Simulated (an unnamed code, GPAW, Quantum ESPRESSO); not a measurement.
# Angle-resolved view of bilayer AB-type graphene, part 3 of 9

Aim: the bands that angle-resolved photoemission would see on bilayer AB-type graphene, and the vacuum level.

What experiments report for this system:
- Work function, as-grown bilayer on CuNi(111): 4.4 eV (UPS, He I; as-grown CVD bilayer on single-crystal CuNi(111); Bilayer on CuNi(111) metal; substrate doping or interface dipole may shift the work function from the free-standing value). “Chemically Induced Transformation of CVD-Grown Bilayer Graphene into Single Layer Diamond”, 2019, arxiv:1901.02131.
- Band energy, gamma1 interlayer hopping, equal to the splitting of the two conduction bands at K; from SWM fit: 0.3 eV (resonant Raman, G' band dispersion with double-resonance fit; exfoliated bilayer flake on 300 nm SiO2/Si; Tight-binding (SWM) parameter fitted to double-resonance Raman dispersion, not a directly observed band splitting; some SWM parameters not determined.). “Probing the Electronic Structure of Bilayer Graphene by Raman Scattering”, 2007, arxiv:0708.1345.
- Core-level shift, C 1s shift of bilayer relative to monolayer: -160 meV (synchrotron scanning photoelectron microscopy; exfoliated bilayer against CVD monolayer, both suspended; Difference of binding energies from different spots; lay 1L value has 0.05 eV uncertainty). “Intrinsic core level photoemission of suspended graphene”, 2018, arxiv:1807.11870.

unnamed code, Quantum ESPRESSO 7.5 and GPAW 26.7.0; DFT, LDA, plane-wave PAW, default files, scalar-relativistic (the session's first sound run).

So far, work function, upper face (eV): step 3 (relaxation) 4.55. Also gap on the k-mesh (eV): step 2 (the crystal that the slab is cut from) 0.771.

### Step 4. Layer-resolved bands, DOS and potential (continued)

Shapes are the site's partial DOS without matrix elements, which overweights lines from ligand s bands. Table of intensity by emission energy less the core level's binding energy, zero at the Fermi level; read off at these points; values in % of the unpolarised maximum:

```
emission energy less the core level's binding energy (eV)   C K  C K, E along x  C K, E along y  C K, E along z
                                                    -21.0  1.62            2.31            2.31           0.240
                                                    -20.0  2.91            4.20            4.20           0.322
                                                    -19.0  6.17            9.04            9.04           0.438
                                                    -18.0  10.4            15.4            15.4           0.464
                                                    -17.0  13.9            20.6            20.6           0.481
                                                    -16.0  16.7            24.8            24.8           0.531
                                                    -15.0  19.0            28.2            28.2           0.623
                                                    -14.0  20.2            30.0            30.0           0.765
                                                    -13.0  24.2            35.8            35.8           0.987
                                                    -12.0  28.8            42.5            42.5            1.36
                                                    -11.0  29.9            43.9            43.9            2.04
                                                    -10.0  36.0            52.2            52.2            3.65
                                                     -9.0  44.1            60.8            60.8            10.6
                                                     -8.0  61.1            72.4            72.4            38.5
                                                     -7.0  85.4            94.1            94.1            67.9
                                                     -6.4  99.9             107             107            85.8
                                                     -6.0  95.7            97.4            97.4            92.4
                                                     -5.0  79.0            68.1            68.1             101
                                                     -4.0  73.0            53.3            53.3             112
                                                     -3.0  63.7            26.6            26.6             138
                                                     -2.2  54.6            5.41            5.41             153
                                                     -2.0  45.9            4.40            4.40             129
                                                     -1.0  18.3            2.38            2.38            50.1
                                                      0.0  4.62            1.62            1.62            9.96
                                                      1.0  1.59            1.20            1.20            2.36
```

Sums over each group's atoms; left-over states aren't shared out by site. Site centres, by row:

```
  group  element  shell  occupied states  centre of occupied part (eV)  centre up to the window's top (eV)
layer 1        C     2s            1.781                         -14.5                              -12.65
layer 1        C     2p            6.146                        -7.542                              -5.086
layer 2        C     2s            1.781                         -14.5                              -12.65
layer 2        C     2p            6.146                        -7.542                              -5.086
```

The spectra weight each projected shell by its atomic cross section (Dirac–Hartree–Slater) and angular factor, for linear light with the analyser at 0° from the polarisation. Broadening, on top of any smearing of the DOS itself: a Gaussian of 0.45 eV and a Lorentzian of 0.1 eV plus 0.08 times the binding energy (full widths), Fermi edge at 300 K. Each atom is damped by exp[−depth/(λ cos θ)], θ = 0° from the normal, λ from the universal curve. Curves are cut 10 eV under the photon energy, above any shell that the free atom's threshold puts out of reach, or at the lower edge of the window: 11.2 eV at 21.2 eV, 21.4 eV at 150 eV, 21.4 eV at 1486.7 eV and 21.4 eV at 5950 eV. Dipole terms alone, which is rough above 3 keV; no background, satellites or final-state effects.

Share of each shell in the spectrum's area (%), by photon energy:

```
shell  21.2 eV  150 eV  1486.7 eV  5950 eV
 C 2s      1.9    57.3       95.4     99.0
 C 2p     98.1    42.7        4.6      1.0
```

Regions along c: top from 10.1 to 14.9 Å, middle from 8.4 to 10.1 Å. The middle region lies between layers and holds no atom.

States with weight above 0.08 nearest the zero at K of the zone, within the window kept, -7.9 to 4.0 eV (levels that the program groups as degenerate share a row):

```
E (eV)  weight, total  weight, top  weight, middle
 -0.50           1.00         0.39            0.21
  0.00           2.00         0.82            0.35
  0.55           1.00         0.44            0.12
```

States with weight above 0.08 nearest the zero at Γ of the zone, within the window kept, -7.9 to 4.0 eV (levels that the program groups as degenerate share a row):

```
E (eV)  weight, total  weight, top  weight, middle
 -7.04           1.00         0.43            0.14
 -2.98           2.00         0.98            0.04
 -2.97           2.00         0.98            0.04
  3.57           1.00         0.40            0.10
```

States with weight above 0.08 nearest the zero at M of the zone, within the window kept, -7.9 to 4.0 eV (levels that the program groups as degenerate share a row):

```
E (eV)  weight, total  weight, top  weight, middle
 -6.47           1.00         0.49            0.03
 -6.41           1.00         0.49            0.02
 -2.70           1.00         0.39            0.21
 -2.16           1.00         0.41            0.17
  1.49           1.00         0.39            0.21
  1.98           1.00         0.42            0.15
```

The largest force component on a free atom is 0.053 eV/Å, a little over the usual target of 0.03 eV/Å. At the Fermi level the DOS is 0.09 states/eV a cell, a small value.

Run time: 1.1 s on 8 threads of Arm Neoverse V2, shared host (unnamed code, SCF, states at listed k-points, fields at the nuclei and DOS, LDA, C, 4 atoms, k-mesh 18×18×1, cutoff 420 eV).

(Part 3 of 9 ends here.)

[Logs are printed without paths, hosts, clocks, repeated set-up lines and the standing remarks that a program may print on its own settings, such as how far it seeks lower states.]

[Hosts, paths, dates, database ids (printed as entryN), source tags and the programs' standing remarks are cut or masked in the printed files.]

[Maps of the electrostatic potential energy from the unnamed code leave out the sawtooth potential of an applied field or a dipole correction, so their vacuum need not be flat; work functions include it.]
